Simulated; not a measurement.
# Bi_Sr (+1) in a 54-atom cell of SrO (Fm-3m), part 2 of 2

How does the lattice of SrO (Fm-3m) respond to Bi_Sr at charge +1, and which states lie at the filling edge? The model is a cell of 54 host atoms with 1 Sr taken out and 1 Bi put in.

Plane-wave PAW DFT, r2SCAN; relaxation and single points of a defect supercell at fixed charge in a uniform background.

So far: The structure; Relaxation, r2SCAN.

## Step 3: Levels and charges at this geometry

Level of this step: plane-wave PAW DFT, r2SCAN; single point of a charged defect supercell on the structure relaxed with r2SCAN; PAW set soft_1.

Defect states can disperse in a cell of this size, so the energy is taken again at a 2×2×2 shifted mesh, on the relaxed structure. This run also reports how far each state near the gap is spread.

The sampling is now a 2×2×2 shifted mesh.

qp1.point/input.yaml

```yaml
crystal:
  checkpoint: "../qp1.relax.run"
  host: checkpoint
total_charge: 1
basis:
  ecutwfc: 500
  xc_grid: 2
hamiltonian:
  xc: r2scan
  pseudopotentials: { kind: paw, paw: { folder: soft_1 } }
kpoints:
  mp_grid: { grid: [2, 2, 2], shift: [0.5, 0.5, 0.5] }
scf:
  occupations: { method: fermi_dirac, width: 0.01 }
  max_iter: 100
output:
  forces: true
  eigenvalues: true
  charged_corrections:
    epsilon: 3.86
    static_epsilon: 21.43
    defect_position: [0.5, 0.5, 0.5]
  eigenstates: { localisation: true }
  populations: true
  band_densities: [{ bands: [v1, v1] }, { bands: [c1, c1] }]
  write_density: true
  write_potential: true
  volumetric_format: npy
  elf: true
checkpoint:
  read: "../qp1.relax.run"
  write: "../qp1.point.run"
  compress: false
  write_wavefunctions: false
  write_every: 100000
```

Command:

```
$ dft run input.yaml --threads 4 --pin off --max-ram 15073MiB --backend cpu --events-out ev --progress --plain --runs-dir out
```

Numbers of over 12 decimals in the logs are rounded to 6 here.

What it wrote:

```text
[...]
crystal.checkpoint: the structure is that of <dir>, a `relax` run, at its step 5: its result, under r2scan at a charge of 1 e; 54 atoms read, 0 with a starting moment; crystal.structure_sha256 for this input is
[...]
Crystal: 54 atoms, lattice volume = 927.516 Å³
Basis set: ecut = 500 eV, 23505 PW (Γ), exchange–correlation on 160×160×160 points (8 copies of the dense FFT grid, shifted against one another)
Bands: 272, of which v1, the nominal top of the filled ones, is band 218 counted from 1 (217 counted from 0)
Symmetry: 1 space group operations
[...]
k-points: 4 of 8 (time reversal used)
[...]
SCF iter   1: F=—  HF=-120294.794995 eV  |F-HF|=—  |Δ(HF+E_count)|=         —  Δρ=4.99e-4  dr2=2.43e-3  dr2_τ=1.25e-4  ethr=2.00e-7  ⟨swp⟩=16.8  Hψ=10774  notcnv=0
eigensolver tolerance schedule calibrated: the retry pair's looser diagonalisation under-reported the residual by θ = 0.64 (0.15/decade); [...]
[...]
SCF iter   2: F=—  HF=-120294.794473 eV  |F-HF|=—  |Δ(HF+E_count)|=   5.21e-4  Δρ=2.50e-4  dr2=2.70e-4  dr2_τ=9.64e-5  ethr=2.00e-7  ⟨swp⟩=2.0  Hψ=1996  notcnv=0  defer=9
[...]
SCF iter   6: F=-120294.796133 eV  HF=-120294.796133 eV  |F-HF|=3.24e-8  |Δ(HF+E_count)|=   5.40e-8  Δρ=2.61e-6  dr2=5.06e-8  dr2_τ=7.60e-9  ethr=9.81e-12  ⟨swp⟩=20.8  Hψ=10507  notcnv=0
SCF 1 converged in 6 iterations: F = -120294.796133 eV  dr2 = 5.06e-8
[...]
SCF converged after 6 iterations
Free energy (F): -120294.796133 eV
[...]
Internal energy: -120294.796133 eV  (E = F + TS)
E sigma→0 (E₀):  -120294.796133 eV
Fermi energy:    9.858491 eV
[...]
--- Forces (eV/Å), atoms counted from 1 ---
  atom   1  Sr    -0.00518702     0.00266135    -0.00104791
  atom   2  O     -0.00256963    -0.00453625     0.00498753
  [... 6 atoms left out ...]
  atom   9  Sr    -0.00375935     0.00400876     0.00462999
  [... 1 atom left out ...]
  atom  11  Sr    -0.00827258     0.00130108     0.00324747
  [... 3 atoms left out ...]
  atom  15  Sr    -0.00260817     0.00123686    -0.00057379
  [... 11 atoms left out ...]
  atom  27  Bi     0.00254940     0.00088422    -0.00666853
  [... 2 atoms left out ...]
  atom  30  O      0.00142480    -0.00367471    -0.02488139
  [... 3 atoms left out ...]
  atom  34  O     -0.00217499    -0.01958229     0.00082923
  [... 1 atom left out ...]
  atom  36  O      0.02285384     0.00679306     0.00103522
  [... 9 atoms left out ...]
  atom  46  O     -0.02064584     0.00041393     0.00025753
  [... 1 atom left out ...]
  atom  48  O      0.00244070     0.02204970     0.00297925
  [... 3 atoms left out ...]
  atom  52  O      0.00294129     0.00443374     0.02292993
  [... 2 atoms left out ...]
  max |Σ_I F_I| component: 7.16e-4 eV/Å
--- Charged-cell corrections in eV (Makov–Payne, q = +1.000 e, ε = 3.860 of the electrons, 21.430 with the ions) ---
[...]
E_corr1          = +0.552417  (monopole, q²α_M/2εL)
  F Makov-Payne    = n/a  (the rows are of the electrons' constant alone; dft place-levels tells what screens the charge)
[...]
--- Band table (eV) ---
[...]
[... further k-points left out ...]
--- Löwdin populations: 54 sites ---
  site symbol       q [e]
     0     Sr      8.3317
     1      O      7.3684
  [... 6 atoms left out ...]
     8     Sr      8.3279
  [... 1 atom left out ...]
    10     Sr      8.3278
  [... 3 atoms left out ...]
    14     Sr      8.3277
  [... 11 atoms left out ...]
    26     Bi     13.7707
  [... 2 atoms left out ...]
    29      O      7.2411
  [... 3 atoms left out ...]
    33      O      7.2380
  [... 1 atom left out ...]
    35      O      7.2370
  [... 9 atoms left out ...]
    45      O      7.2351
  [... 1 atom left out ...]
    47      O      7.2342
  [... 3 atoms left out ...]
    51      O      7.2309
  [... 2 atoms left out ...]
  spilling = 0.017065 (of n_electrons = 436.000000)
--- Band densities, each state counted as filled ---
  window                                       electrons  max residual (eV)  cut levels
  bands: [v1, v1]                               2.000000             2.3e-9           0
  bands: [c1, c1]                               2.000000             2.8e-4           1
```

It took 2.3 min on 4 threads of Intel Xeon Platinum 8259CL at 2.50GHz (Skylake/Cascade Lake), shared host; peak memory 5.7 GiB.

In the SCF lines HF is the Harris–Foulkes energy and dr2 the Hartree energy of the density residual, in eV; the loop may stop once dr2 is under the threshold and the program's other checks hold. Hψ counts applications of the Hamiltonian.

Under r2SCAN at a 2×2×2 shifted mesh the largest force component on this structure is 0.02 eV/Å.

States next to the filling edge at the first k-point, on the run's own zero (eigenstates.tsv). The participation number counts the atoms that a state is spread over, of 54; bands count from 0.

```
spin  band  energy (eV)  occupation  participation  largest share on  share
both   212        7.487        2.00           18.0               O54   0.10
both   213        7.487        2.00           17.9               O28   0.10
both   214        7.488        2.00           17.3               O10   0.08
both   215        7.571        2.00           20.0               O28   0.07
both   216        7.571        2.00           20.0               O28   0.07
both   217        7.960        2.00            9.8              Bi27   0.12
both   218       11.962        0.00           48.2               Sr5   0.03
both   219       11.962        0.00           48.2              Sr41   0.03
both   220       11.973        0.00           49.5              Sr41   0.03
both   221       12.293        0.00           15.5              Bi27   0.21
both   222       12.390        0.00           15.1              Bi27   0.21
```

Under r2SCAN at the first k-point of a 2×2×2 shifted mesh, the highest filled state is spread over 10 of 54 atoms, and the lowest empty one, 4.00 eV above it, is spread over 48 of 54 atoms.

Löwdin populations of the atoms near the centre, and their excess over far atoms of the same element, which can also hold differences between inequivalent host sites (the log counts sites from 0):

```
atom  distance from the centre (Å)  electrons  excess
Bi27                          0.01     13.771       -
 O52                          2.46      7.231  -0.142
 O48                          2.47      7.234  -0.138
 O46                          2.48      7.235  -0.137
 O36                          2.48      7.237  -0.135
 O34                          2.48      7.238  -0.134
 O30                          2.49      7.241  -0.131
 Sr9                          3.66      8.328  -0.002
```

Smooth density of the highest filled band in the ac plane at fractional y = 0.500, through the centre, with atoms of Sr and Bi within 0.45 Å of it.

Ten even steps from '_' (-0.032 Å⁻³) to '@' (0.051 Å⁻³), each cell a mean:
```
--------------------------------------------------------------
--------------------------------------------------------------
--------------------------------------------------------------
--------------------------------------------------------------
--------------------------------------------------------------
--------------------------------------------------------------
--------------------------------------------------------------
--------------------------------------------------------------
----------------------==========------------------------------
----------------------==**%%%%##++==--------------------------
----------------------==##@@####%%##==------------------------
----------------------==**@@++__--%%##==----------------------
------------------------==##%%==::##@@++==--------------------
--------------------------==##@@@@@@%%**==--------------------
----------------------------==++******====--------------------
--------------------------------======------------------------
--------------------------------------------------------------
--------------------------------------------------------------
--------------------------------------------------------------
--------------------------------------------------------------
--------------------------------------------------------------
--------------------------------------------------------------
--------------------------------------------------------------
--------------------------------------------------------------
```
Columns run along a (10.9 Å), rows up along c (10.9 Å). Atoms in or near the plane, at fractional coordinates: Sr at (0.17, 0.17), Sr at (0.17, 0.50), Sr at (0.17, 0.83), Sr at (0.50, 0.17), Bi at (0.50, 0.50), Sr at (0.50, 0.83), Sr at (0.83, 0.17), Sr at (0.83, 0.50), Sr at (0.83, 0.83).

Smooth density of the lowest empty band in the ac plane at fractional y = 0.500, through the centre, with atoms of Sr and Bi within 0.45 Å of it.

Ten steps, logarithmic in the rise over the least value, from '0' (0.04 × 1e-3 Å⁻³) to '9' (4.64 × 1e-3 Å⁻³), each cell a mean:
```
8888888888888888888888899888888
8889999998999999988888999998888
8899899998899988998888999999888
8899638998889980699888999459998
8899978998888998799988899868999
8899999998777899999998889999999
8898888887777788888888888899988
8898888877666777777888888888888
8899988777665666777778899888888
8899998877665455667778899998888
8899999987765466566778899999988
8899549998766577756677899548998
8899867998776667765667899967998
8889999998777665544567788999998
8888899998777766655566778899988
8888888998877777766666777888988
8889888888888888777777788888888
8999999888899999887777889999998
8999999988899999998778899999998
8999638998889983799888899569998
8899977999888997599988899957998
8888999999888899999998899999988
8888899998888889998888899998888
8888888988888888888888888888888
```
Columns run along a (10.9 Å), rows up along c (10.9 Å). Atoms in or near the plane, at fractional coordinates: Sr at (0.17, 0.17), Sr at (0.17, 0.50), Sr at (0.17, 0.83), Sr at (0.50, 0.17), Bi at (0.50, 0.50), Sr at (0.50, 0.83), Sr at (0.83, 0.17), Sr at (0.83, 0.50), Sr at (0.83, 0.83).

Electrostatic potential energy in the ac plane at fractional y = 0.500, through the centre, with atoms of Sr and Bi within 0.45 Å of it. With pseudopotentials it is smooth inside the atoms' cores, unlike the true potential.

Ten even steps from '0' (-144 eV) to '9' (12 eV), each cell a mean:
```
9999999999999999999999999999999
9998899999999888999999998899999
9986347999999733699999984358999
9985002799999710169999983004899
9998411589999961038999997302799
9999876799999997668999999866899
9999999999999999999999999999999
9999999999999999999999999999999
9999999999999999999999999999999
9998899999999888999999998899999
9985347999998766789999985358999
9985002799999765678999983004899
9998401589999876667999997302799
9999876799999987777999999866899
9999999999999999989999999999999
9999999999999999999999999999999
9999999999999999999999999999999
9998899999999888999999998899999
9986347999999744699999985358999
9985002799999710169999983004899
9998401589999851038999997202799
9999876799999997668999999866899
9999999999999999999999999999999
9999999999999999999999999999999
```
Columns run along a (10.9 Å; values clipped at the 3rd and 97th percentile), rows up along c (10.9 Å). Atoms in or near the plane, at fractional coordinates: Sr at (0.17, 0.17), Sr at (0.17, 0.50), Sr at (0.17, 0.83), Sr at (0.50, 0.17), Bi at (0.50, 0.50), Sr at (0.50, 0.83), Sr at (0.83, 0.17), Sr at (0.83, 0.50), Sr at (0.83, 0.83).

From the caveats of place-levels on the r2SCAN run of this state at a 2×2×2 shifted mesh, each cut to its opening words:

- charge +1: it parts from the run at its places by a charge that spreads by about 3.5 Å along one vector (1.5 Å or more is wide), by its potential at epsilon 3.86, taken [...]
- charge +1: its alignment with the host at atomic sites is doubtful: the cell is too small to show whether the defect's potential has decayed: take a larger one

## Step 4: Outcome

```json
{
 "charge": "+1",
 "total moment": "none, the run has no spin polarisation",
 "energy gained in the first finished relaxation of this state as set up": "0.79 eV, from the randomly displaced start",
 "largest displacement from the ideal sites": "0.12 Å",
 "neighbours of Bi27": "O 2.46, O 2.47, O 2.47, O 2.48, O 2.48, O 2.50 Å",
 "move of Bi27 off its site": "0.01 Å",
 "highest filled state at the first k-point": "spread over 10 of 54 atoms",
 "lowest empty state at the first k-point": "4.00 eV above it, spread over 48 of 54 atoms"
}
```

At charge +1 the cell relaxes by 0.79 eV from its start (a figure that depends in part on that start) in its first finished relaxation; after the last one (r2SCAN) atoms stand up to 0.12 Å from the ideal sites; at the first k-point the highest filled state is spread over 10 of 54 atoms and the lowest empty one lies 4.00 eV above it. place-levels (r2SCAN) holds charge +1 at 0 μB, and puts (+1/0) at 3.40 eV (no change of the lowest state) above the valence top, with a gap of 3.80 eV. The energy fell by 0.787 eV from the randomly displaced start; against the sites as typed, O52 ends farthest off, by 0.12 Å. Against a neutral run at the same places, place-levels reads the difference in charge as wide (3.53 Å where it is widest against the cell, wide from 1.55 Å); the carrier so read can be that of either run. Limits: r2SCAN makes the gap too small and tends to spread out bound carriers; spin–orbit coupling, which can matter with heavy atoms, is left out.

[Logs are printed without paths, hosts, clocks, repeated set-up lines and the standing remarks that a program may print on its own settings, such as how far it seeks lower states.]

[Hosts, paths, dates, database ids (printed as entryN), source tags and the programs' standing remarks are cut or masked in the printed files.]

[A defect's name tells the site on which it was built; relaxed atoms can leave that site.]

[For some hosts the program warned that the k-mesh of the response run may be too coarse for force constants and the static dielectric constant; such warnings are not shown here.]
